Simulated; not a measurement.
# La2O3 (P-3m1): Bi_O, q = 0

Wanted: the geometry of Bi_O at charge 0 in La2O3 (P-3m1), and the states that it brings. We take a cell of 40 host atoms with 1 O taken out and 1 Bi put in.

Program: an electronic-structure code. Level of theory: plane-wave PAW DFT, PBEsol and r2SCAN; relaxation and single points of a defect supercell. Results are calculated unless marked as measured.

**1. The structure**

The cell holds 40 atoms: 16 La, 23 O and 1 Bi. Cell: a = 7.812 Å, b = 7.812 Å, c = 12.083 Å, α = 90.0°, β = 90.0°, γ = 120.0°. It derives from La2O3 (space group P-3m1). Nearest the centre at fractional (0.500, 0.500, 0.500): Bi40 at 0.00 Å, La11 at 2.70 Å, La27 at 2.70 Å, La37 at 2.70 Å, La31 at 2.70 Å, La1 at 2.70 Å, La7 at 2.70 Å, O24 at 3.11 Å.

Screening for the image-charge correction: ε∞ = (4.91, 4.91, 4.84), ε0 = (26.37, 26.37, 27.13), computed on the host (DFPT, PBEsol).

The cell's shortest repeat is 7.8 Å.

Spin is on, and the cell's moment is fixed at 1 μB.

**2. Relaxation, PBEsol**

The atoms start from small random displacements, which break the site symmetry. Forces are taken at one point at (¼, ¼, ¼). The electron count is odd, so at least one spin is unpaired; this run locks the moment at 1 μB.

q0_M1.relax/input.yaml

```yaml
crystal:
  lattice:
    - [7.81171719, -6.0e-08, 0.0]
    - [-3.90585854, 6.76514556, 0.0]
    - [0.0, 0.0, 12.08268195]
  atoms:
    - { symbol: La, position: [0.33333333, 0.16666667, 0.37730121] }
    - { symbol: La, position: [0.16666667, 0.33333333, 0.12269879] }
    - { symbol: O, position: [0.33333333, 0.16666667, 0.17701434] }
    - { symbol: O, position: [0.16666667, 0.33333333, 0.32298566] }
    - { symbol: O, position: [0.0, 0.0, 0.0] }
    - { symbol: La, position: [0.33333333, 0.16666667, 0.87730121] }
    - { symbol: La, position: [0.16666667, 0.33333333, 0.62269879] }
    - { symbol: O, position: [0.33333333, 0.16666667, 0.67701434] }
    - { symbol: O, position: [0.16666667, 0.33333333, 0.82298566] }
    - { symbol: O, position: [0.0, 0.0, 0.5] }
    - { symbol: La, position: [0.33333333, 0.66666667, 0.37730121] }
    - { symbol: La, position: [0.16666667, 0.83333333, 0.12269879] }
    - { symbol: O, position: [0.33333333, 0.66666667, 0.17701434] }
    - { symbol: O, position: [0.16666667, 0.83333333, 0.32298566] }
    - { symbol: O, position: [0.0, 0.5, 0.0] }
    - { symbol: La, position: [0.33333333, 0.66666667, 0.87730121] }
    - { symbol: La, position: [0.16666667, 0.83333333, 0.62269879] }
    - { symbol: O, position: [0.33333333, 0.66666667, 0.67701434] }
    - { symbol: O, position: [0.16666667, 0.83333333, 0.82298566] }
    - { symbol: O, position: [0.0, 0.5, 0.5] }
    - { symbol: La, position: [0.83333333, 0.16666667, 0.37730121] }
    - { symbol: La, position: [0.66666667, 0.33333333, 0.12269879] }
    - { symbol: O, position: [0.83333333, 0.16666667, 0.17701434] }
    - { symbol: O, position: [0.66666667, 0.33333333, 0.32298566] }
    - { symbol: O, position: [0.5, 0.0, 0.0] }
    - { symbol: La, position: [0.83333333, 0.16666667, 0.87730121] }
    - { symbol: La, position: [0.66666667, 0.33333333, 0.62269879] }
    - { symbol: O, position: [0.83333333, 0.16666667, 0.67701434] }
    - { symbol: O, position: [0.66666667, 0.33333333, 0.82298566] }
    - { symbol: O, position: [0.5, 0.0, 0.5] }
    - { symbol: La, position: [0.83333333, 0.66666667, 0.37730121] }
    - { symbol: La, position: [0.66666667, 0.83333333, 0.12269879] }
    - { symbol: O, position: [0.83333333, 0.66666667, 0.17701434] }
    - { symbol: O, position: [0.66666667, 0.83333333, 0.32298566] }
    - { symbol: O, position: [0.5, 0.5, 0.0] }
    - { symbol: La, position: [0.83333333, 0.66666667, 0.87730121] }
    - { symbol: La, position: [0.66666667, 0.83333333, 0.62269879] }
    - { symbol: O, position: [0.83333333, 0.66666667, 0.67701434] }
    - { symbol: O, position: [0.66666667, 0.83333333, 0.82298566] }
    - { symbol: Bi, position: [0.5, 0.5, 0.5] }
  host:
    repeats: [2, 2, 2]
    atoms:
      - { symbol: La, position: [0.66666667, 0.33333333, 0.75460243] }
      - { symbol: La, position: [0.33333333, 0.66666667, 0.24539757] }
      - { symbol: O, position: [0.66666667, 0.33333333, 0.35402868] }
      - { symbol: O, position: [0.33333333, 0.66666667, 0.64597132] }
      - { symbol: O, position: [0.0, 0.0, 0.0] }
basis:
  ecutwfc: 420
  xc_grid: 2
hamiltonian:
  xc: pbesol
kpoints:
  mp_grid: { grid: [1, 1, 1], shift: [0.25, 0.25, 0.25] }
magnetization:
  spin_polarized: true
  initial_magnetization: 1
  spin_locking: { lock_magnetization: hard }
scf:
  occupations: { method: fixed }
  max_iter: 100
output:
  forces: true
  charged_corrections:
    epsilon: [4.91, 4.91, 4.84]
    static_epsilon: [26.37, 26.37, 27.13]
    defect_position: [0.5, 0.5, 0.5]
relax:
  f_tol: 0.02
  max_steps: 80
  random_displacement: { seed: 2824 }
checkpoint:
  write: "../q0_M1.relax.run"
  compress: false
  write_wavefunctions: true
  write_every: 100000
```

Launch:

```bash
dft run input.yaml --threads 2 --pin off --max-ram 3768MiB --backend cpu --events-out ev --progress --plain --runs-dir out
```

Numbers of over 12 decimals in the logs are rounded to 6 here.

Output:

```text
[... repeated set-up lines and file paths are left out, and long positions are rounded to six places ...]
Engine: dft, aarch64-unknown-linux-gnu
Pseudopotentials: kind: paw
Pseudopotential: La, paw, valence charge 11, recommended cutoff 420 eV (normal), La.paw
Pseudopotential: O, paw, valence charge 6, recommended cutoff 420 eV (normal), O.paw
Pseudopotential: Bi, paw, valence charge 15, recommended cutoff 420 eV (normal), Bi.paw
Functional definition: PBEsol
  exchange = pbesol_x
  correlation = pbesol_c
Crystal: 40 atoms, lattice volume = 638.538 Å³
Basis set: ecut = 420 eV, 12383 PW (Γ), exchange–correlation on 108×108×162 points (8 copies of the dense FFT grid, shifted against one another)
Bands: 205, of which v1, the nominal top of the filled ones, is band 165 counted from 1 (164 counted from 0)
Symmetry: 1 space group operations
k-points: 1
Non-local potential: La, projectors of the file, l = 0: 3, l = 1: 2, l = 2: 2, l = 3: 3
Non-local potential: O, projectors of the file, l = 0: 2, l = 1: 2, l = 2: 1
Non-local potential: Bi, projectors of the file, l = 0: 2, l = 1: 2, l = 2: 2, l = 3: 2
PAW form: soft (Blöchl's): semilocal exchange-correlation on the pseudo side does not see the compensation charge
PAW frozen core: La, regenerated for the run's functional, and the local potential with it (the file was generated under x = pbe(κ = 0.804, μ = 0.219515), c = pbe(β = 0.066725))
PAW frozen core: O, regenerated for the run's functional, and the local potential with it (the file was generated under x = pbe(κ = 0.804, μ = 0.219515), c = pbe(β = 0.066725))
PAW frozen core: Bi, regenerated for the run's functional, and the local potential with it (the file was generated under x = pbe(κ = 0.804, μ = 0.219515), c = pbe(β = 0.066725))
PAW one-centre angular grid: La, 590 points (default); XC on 64 Gauss nodes
PAW one-centre angular grid: O, 110 points (default); XC on 64 Gauss nodes
PAW one-centre angular grid: Bi, 590 points (default); XC on 64 Gauss nodes
Initial density: superposition of atomic densities (chi_scale 0.1, normalization cell, long waves kept (reshape's long-wave potential 0.69 eV rms))
Starting moments: Σ|m| = 1 μB on 40 of 40 sites
Initial wavefunctions: pseudopotential atomic-orbital guess
Functional: x = pbesol(κ = 0.804, μ = 0.123457), c = pbesol(β = 0.046)
SCF iter   1: F=—  HF=-123803.536859 eV  |F-HF|=—  |Δ(HF+E_count)|=         —  Δρ=5.00e-2 (↑4.46e-2 ↓5.00e-2)  dr2=1.05e2  dr2_m=4.38e-1  M=1.000 μB ∫|m|=1.071 μB  β_m=0.30  ethr=3.10e-3  ⟨swp⟩=5.0  Hψ=1362  notcnv=0  defer=74
preconditioner: auto → Resta (q_TF=auto, 2.443 Å⁻¹)  ε∞=6.4  [insulator: Δε(μ)=0.185 eV  Ē_g=10.706 eV  n_scr=146 (ndim 8)  ℏωp=24.9 eV  f_vac=0.000  ε∞_Penn≈6.4]
spin=Collinear: Resta preconditioning applied to the charge; magnetization (m = ρ↑ − ρ↓) channel mixes plain (no charge-response kernel on spin).
SCF iter   2: F=—  HF=-123790.993082 eV  |F-HF|=—  |Δ(HF+E_count)|=    1.25e1  Δρ=2.04e-2 (↑1.59e-2 ↓2.04e-2)  dr2=2.12e1  dr2_m=1.88e-1  M=1.000 μB ∫|m|=1.056 μB  β_m=0.34  ethr=3.10e-3  ⟨swp⟩=5.0  Hψ=756  notcnv=0  defer=77
SCF iter   3: F=—  HF=-123789.065680 eV  |F-HF|=—  |Δ(HF+E_count)|=    1.93e0  Δρ=1.27e-2 (↑1.11e-2 ↓1.27e-2)  dr2=6.03e0  dr2_m=7.90e-2  M=1.000 μB ∫|m|=1.121 μB  β_m=0.43  ethr=3.10e-3  ⟨swp⟩=4.0  Hψ=704  notcnv=0  defer=75
SCF iter   4: F=—  HF=-123788.348514 eV  |F-HF|=—  |Δ(HF+E_count)|=   7.17e-1  Δρ=7.38e-3 (↑7.38e-3 ↓6.87e-3)  dr2=1.90e0  dr2_m=2.36e-2  M=1.000 μB ∫|m|=1.112 μB  β_m=0.50  ethr=1.83e-3  ⟨swp⟩=4.0  Hψ=656  notcnv=0  defer=77
SCF iter   5: F=—  HF=-123788.098780 eV  |F-HF|=—  |Δ(HF+E_count)|=   2.50e-1  Δρ=2.53e-3 (↑2.51e-3 ↓2.53e-3)  dr2=2.48e-1  dr2_m=1.30e-3  M=1.000 μB ∫|m|=1.091 μB  β_m=0.59  ethr=5.79e-4  ⟨swp⟩=5.5  Hψ=837  notcnv=0  defer=76
SCF iter   6: F=—  HF=-123788.107962 eV  |F-HF|=—  |Δ(HF+E_count)|=   9.18e-3  Δρ=1.28e-3 (↑1.07e-3 ↓1.28e-3)  dr2=4.50e-2  dr2_m=6.36e-4  M=1.000 μB ∫|m|=1.079 μB  β_m=0.71  ethr=7.53e-5  ⟨swp⟩=6.0  Hψ=649  notcnv=0  defer=77
SCF iter   7: F=—  HF=-123788.126112 eV  |F-HF|=—  |Δ(HF+E_count)|=   1.82e-2  Δρ=8.04e-4 (↑8.04e-4 ↓8.04e-4)  dr2=1.71e-2  dr2_m=3.17e-5  M=1.000 μB ∫|m|=1.070 μB  β_m=0.66  ethr=1.37e-5  ⟨swp⟩=4.0  Hψ=761  notcnv=0  defer=77
SCF iter   8: F=—  HF=-123788.127179 eV  |F-HF|=—  |Δ(HF+E_count)|=   1.07e-3  Δρ=2.18e-4 (↑1.97e-4 ↓2.18e-4)  dr2=1.39e-3  dr2_m=1.39e-5  M=1.000 μB ∫|m|=1.068 μB  β_m=0.83  ethr=5.19e-6  ⟨swp⟩=4.0  Hψ=591  notcnv=0  defer=77
SCF iter   9: F=—  HF=-123788.129275 eV  |F-HF|=—  |Δ(HF+E_count)|=   2.10e-3  Δρ=1.44e-4 (↑1.33e-4 ↓1.44e-4)  dr2=4.51e-4  dr2_m=1.82e-6  M=1.000 μB ∫|m|=1.067 μB  β_m=0.71  ethr=4.21e-7  ⟨swp⟩=2.0  Hψ=733  notcnv=0  defer=77
SCF iter  10: F=—  HF=-123788.129240 eV  |F-HF|=—  |Δ(HF+E_count)|=   3.60e-5  Δρ=5.14e-5 (↑4.03e-5 ↓5.14e-5)  dr2=5.12e-5  dr2_m=1.27e-6  M=1.000 μB ∫|m|=1.067 μB  β_m=0.75  ethr=1.37e-7  ⟨swp⟩=2.0  Hψ=641  notcnv=0  defer=77
SCF iter  11: F=—  HF=-123788.129250 eV  |F-HF|=—  |Δ(HF+E_count)|=   1.01e-5  Δρ=1.62e-5 (↑1.41e-5 ↓1.62e-5)  dr2=5.74e-6  dr2_m=9.60e-8  M=1.000 μB ∫|m|=1.067 μB  β_m=0.78  ethr=3.04e-9  ⟨swp⟩=3.0  Hψ=1688  notcnv=0
SCF iter  12: F=-123788.129248 eV  HF=-123788.129251 eV  |F-HF|=3.06e-6  |Δ(HF+E_count)|=   1.02e-6  Δρ=1.30e-5 (↑1.30e-5 ↓1.25e-5)  dr2=3.82e-6  dr2_m=8.54e-9  M=1.000 μB ∫|m|=1.067 μB  ethr=1.75e-9  ⟨swp⟩=4.0  Hψ=1092  notcnv=0
SCF 1 converged in 12 iterations: F = -123788.129248 eV  dr2 = 3.82e-6
  greatest PAW one-centre occupation: 0.986 electrons in one spin orbital (limit 2), on the Bi atom at site 39 (counted from 0), in its partial waves of l = 2
relax step   1: F+E_penalty+E_count = -123788.12924762 eV  Δ(F+E_penalty+E_count) = +0.000e0 eV  max|allowed force component| = 4.908e0 eV/Å  Δτ_max = 0.0000 Å  (12 SCF iters, dr2 threshold 1.00e-5 eV, accepted)
[... the SCF cycles and remarks between the steps are left out from here to the last step ...]
relax step   2: F+E_penalty+E_count = -123790.81034649 eV  Δ(F+E_penalty+E_count) = -2.681e0 eV  max|allowed force component| = 1.393e0 eV/Å  Δτ_max = 0.1950 Å  (7 SCF iters, dr2 threshold 1.00e-4 eV, accepted)
relax step   3: F+E_penalty+E_count = -123791.96511304 eV  Δ(F+E_penalty+E_count) = -1.155e0 eV  max|allowed force component| = 9.051e-1 eV/Å  Δτ_max = 0.2000 Å  (7 SCF iters, dr2 threshold 1.00e-4 eV, accepted)
relax step   4: F+E_penalty+E_count = -123791.95370158 eV  Δ(F+E_penalty+E_count) = +1.141e-2 eV  max|allowed force component| = 1.012e0 eV/Å  Δτ_max = 0.1395 Å  (8 SCF iters, dr2 threshold 6.60e-5 eV, rejected (line search))
[...]
SCF iter   5: F=—  HF=-123792.240084 eV  |F-HF|=—  |Δ(HF+E_count)|=   1.18e-8  Δρ=2.67e-6 (↑2.67e-6 ↓2.67e-6)  dr2=1.62e-7  dr2_m=3.53e-10  M=1.000 μB ∫|m|=1.069 μB  β_m=0.65  ethr=2.64e-10  ⟨swp⟩=2.0  Hψ=667  notcnv=0  defer=70
SCF iter   6: F=-123792.240084 eV  HF=-123792.240084 eV  |F-HF|=3.29e-9  |Δ(HF+E_count)|=   1.97e-8  Δρ=1.00e-6 (↑9.51e-7 ↓1.00e-6)  dr2=2.06e-8  dr2_m=1.62e-10  M=1.000 μB ∫|m|=1.069 μB  ethr=3.04e-11  ⟨swp⟩=4.0  Hψ=1110  notcnv=0
SCF 11 converged in 6 iterations: F = -123792.240084 eV  dr2 = 2.06e-8
relax step  11: F+E_penalty+E_count = -123792.24008446 eV  Δ(F+E_penalty+E_count) = -2.801e-4 eV  max|allowed force component| = 1.080e-2 eV/Å  Δτ_max = 0.0032 Å  (6 SCF iters, accepted)
NSCF: frozen V_eff on 1 k-points
the band table was solved once a step of the walk had ended and its energy, with any forces and stress, was formed, with the checks that follow a solve (2359 applications of the Hamiltonian). They found nothing against the state; [...]
SCF converged after 6 iterations
Stability checked in part: among states of this total moment the steps that led to this state did not find it unstable. No probe was made; neither looks for a lower state of another moment (fixed_total_moment; see scf.lower_state_search)
Magnetization: 1.0000 μB (165.0000 up, 164.0000 down)
Absolute magnetization: 1.0772 μB (∫|ρ↑−ρ↓|, with the PAW one-centre terms)
Spin contamination: 0.0022 ħ² per cell (⟨S²⟩ above its minimum at these occupations)
Per-site moments (μB) at R_I (Å): [(0.023777, 0.919443), (-2.2798764372797033e-5, 0.958722), (0.000716897, 0.957039), [... 37 left out ...]
Free energy (F): -123792.240084 eV
Harris-Foulkes:  -123792.240084 eV  (|F-HF|=3.29e-9)
Internal energy: -123792.240084 eV  (E = F + TS)
E sigma→0 (E₀):  -123792.240084 eV
Fermi energy:    11.868315 (↑ 11.719488, ↓ 11.868315) eV
--- Per-component energies (eV) ---
  E_band       = 97.258353
  E_kinetic    = 7466.824485
  E_local      = -13011.875631  (includes V_loc(G=0)·N_el)
  E_nonlocal   = 3240.478794
  E_hartree    = 4632.144342
  E_xc         = -4079.999141
  E_vxc        = -4703.678423  (∫ρ·V_xc dr)
  E_paw        = -99282.789944  (= ΣΔE_a)
  E_vpaw       = -2158.834682  (= ΣTr[D̂ρ^β])
  E_aug_tail   = 0.055068  (compensation charges beyond the density's cutoff)
  E_ewald      = -22760.691582
  E_core_change = 3.613525  (= ΣΔE_core)
  E_smearing   = -0.000000  (= −TS)
  E_closure    = -0.000000  (closes the sum)
  Σ components = -123792.240084   (vs F -123792.240084, Δ=0.00e0)
--- Forces (eV/Å), atoms counted from 1 ---
  atom   1  La     0.00825618    -0.00040010    -0.00032335
  atom   2  La     0.00313632    -0.00693878    -0.00090433
  atom   3  O     -0.00457072     0.00236979     0.00301043
  atom   4  O     -0.00144879    -0.00060224    -0.00179605
  atom   5  O      0.00109966     0.00102464     0.00723467
  atom   6  La     0.00221854    -0.00042431    -0.00561055
  atom   7  La    -0.00089676     0.00400793     0.00538935
  atom   8  O     -0.00212223     0.00424997    -0.00309822
  atom   9  O      0.00135921    -0.00659851     0.00101626
  atom  10  O      0.00086625    -0.00362425     0.00016884
  atom  11  La     0.00440918    -0.00021797     0.00187485
  atom  12  La    -0.00475423    -0.00439345    -0.00708804
  atom  13  O     -0.00350869     0.00346682     0.00556549
  atom  14  O     -0.00526721     0.00366317    -0.00009831
  atom  15  O     -0.00238284     0.00029145     0.00261964
  atom  16  La    -0.00469780     0.00663980    -0.00958593
  atom  17  La     0.01080422    -0.00221502    -0.00278140
  atom  18  O     -0.00803415     0.00079278     0.00695961
  atom  19  O     -0.00074096     0.00386589     0.00712287
  atom  20  O     -0.00238098     0.00187933    -0.00169781
  atom  21  La     0.00186793     0.00847270     0.00151984
  atom  22  La     0.00259770     0.00206842     0.00560591
  atom  23  O      0.00339763    -0.00212406     0.00226276
  atom  24  O      0.00157504    -0.00251383    -0.01004498
  atom  25  O      0.00238739     0.00184922    -0.00140370
  atom  26  La    -0.00663713    -0.00072247     0.00445734
  atom  27  La     0.00111097    -0.00487738    -0.00298618
  atom  28  O     -0.00085822    -0.00158573    -0.01062679
  atom  29  O      0.00215908    -0.00306465     0.00076865
  atom  30  O     -0.00638359    -0.00056133     0.00092370
  atom  31  La     0.00456620    -0.00458600     0.00524018
  atom  32  La     0.00583340    -0.00204826     0.00263651
  atom  33  O     -0.00274147     0.00547536     0.00008662
  atom  34  O     -0.00441667    -0.00391429    -0.00286771
  atom  35  O      0.00242947    -0.00096274     0.00187737
  atom  36  La    -0.00307154    -0.00079337    -0.00831869
  atom  37  La     0.00332351     0.00307025     0.00096001
  atom  38  O     -0.00221340    -0.00056022     0.00102523
  atom  39  O      0.00564410     0.00041636     0.00058069
  atom  40  Bi    -0.00189707     0.00012426     0.00033571
  max |Σ_I F_I| component: 1.75e-5 eV/Å
--- Band table (eV) ---
  k-point 0 ↑: bands = ["-19.1821", "-19.1466", "-19.1105", "-19.0817", [... 197 left out ...] "15.8003", "15.8314", "15.8439", "15.8602"]
  k-point 0 ↓: bands = ["-19.1749", "-19.1443", "-19.0957", "-19.0703", [... 197 left out ...] "15.8078", "15.8363", "15.8515", "15.8656"]
--- Relaxed structure (11 steps of the walk, 9 accepted, 0 SCFs on fresh bases) ---
  F+E_penalty+E_count = -123792.24008446 eV   max|allowed force component| = 1.080e-2 eV/Å
  atoms:
    - { symbol: La, position: [0.321363, 0.148206, 0.358204] }
    - { symbol: La, position: [0.163364, 0.333661, 0.115066] }
    - { symbol: O, position: [0.330661, 0.162964, 0.162600] }
    - { symbol: O, position: [0.160194, 0.333375, 0.309348] }
    - { symbol: O, position: [-0.001141, -0.000870, -0.000972] }
    - { symbol: La, position: [0.332925, 0.163746, 0.883528] }
    - { symbol: La, position: [0.147419, 0.321795, 0.640005] }
    - { symbol: O, position: [0.332947, 0.160098, 0.689231] }
    - { symbol: O, position: [0.162611, 0.331168, 0.835819] }
    - { symbol: O, position: [4.4272980499909386e-5, 0.000544, 0.499123] }
    - { symbol: La, position: [0.323389, 0.674401, 0.355815] }
    - { symbol: La, position: [0.164876, 0.833937, 0.102723] }
    - { symbol: O, position: [0.331155, 0.666950, 0.161724] }
    - { symbol: O, position: [0.163965, 0.835695, 0.299776] }
    - { symbol: O, position: [-0.000723, 0.499514, -0.000821] }
    - { symbol: La, position: [0.334655, 0.663346, 0.882900] }
    - { symbol: La, position: [0.165194, 0.832173, 0.625862] }
    - { symbol: O, position: [0.335654, 0.661923, 0.684695] }
    - { symbol: O, position: [0.166956, 0.831303, 0.831254] }
    - { symbol: O, position: [0.000388, 0.500949, 0.498181] }
    - { symbol: La, position: [0.831951, 0.166158, 0.372938] }
    - { symbol: La, position: [0.663084, 0.335187, 0.115555] }
    - { symbol: O, position: [0.830926, 0.167485, 0.167024] }
    - { symbol: O, position: [0.661656, 0.336432, 0.313790] }
    - { symbol: O, position: [0.498747, -0.000826, -0.000483] }
    - { symbol: La, position: [0.833635, 0.164945, 0.895901] }
    - { symbol: La, position: [0.673729, 0.323153, 0.643065] }
    - { symbol: O, position: [0.835453, 0.164077, 0.699108] }
    - { symbol: O, position: [0.666602, 0.331509, 0.837140] }
    - { symbol: O, position: [0.502501, 0.000747, 0.500868] }
    - { symbol: La, position: [0.851320, 0.676648, 0.358303] }
    - { symbol: La, position: [0.664809, 0.834819, 0.115233] }
    - { symbol: O, position: [0.835881, 0.667501, 0.162765] }
    - { symbol: O, position: [0.665158, 0.838585, 0.309445] }
    - { symbol: O, position: [0.498986, 0.499634, -0.000671] }
    - { symbol: La, position: [0.834450, 0.665418, 0.883306] }
    - { symbol: La, position: [0.675414, 0.851587, 0.640084] }
    - { symbol: O, position: [0.837824, 0.665349, 0.689120] }
    - { symbol: O, position: [0.666893, 0.836075, 0.835738] }
    - { symbol: Bi, position: [0.499761, 0.499687, 0.499314] }
```

Run time: 9.7 min. Hardware: 2 threads of Arm Neoverse N1, shared host; peak memory 1.7 GiB; 19 min of CPU time.

[end of part 1 of 3]

[Logs are printed without paths, hosts, clocks, repeated set-up lines and the standing remarks that a program may print on its own settings, such as how far it seeks lower states.]

[Hosts, paths, dates, database ids (printed as entryN), source tags and the programs' standing remarks are cut or masked in the printed files.]

[A defect's name tells the site on which it was built; relaxed atoms can leave that site.]

[For some hosts the program warned that the k-mesh of the response run may be too coarse for force constants and the static dielectric constant; such warnings are not shown here.]
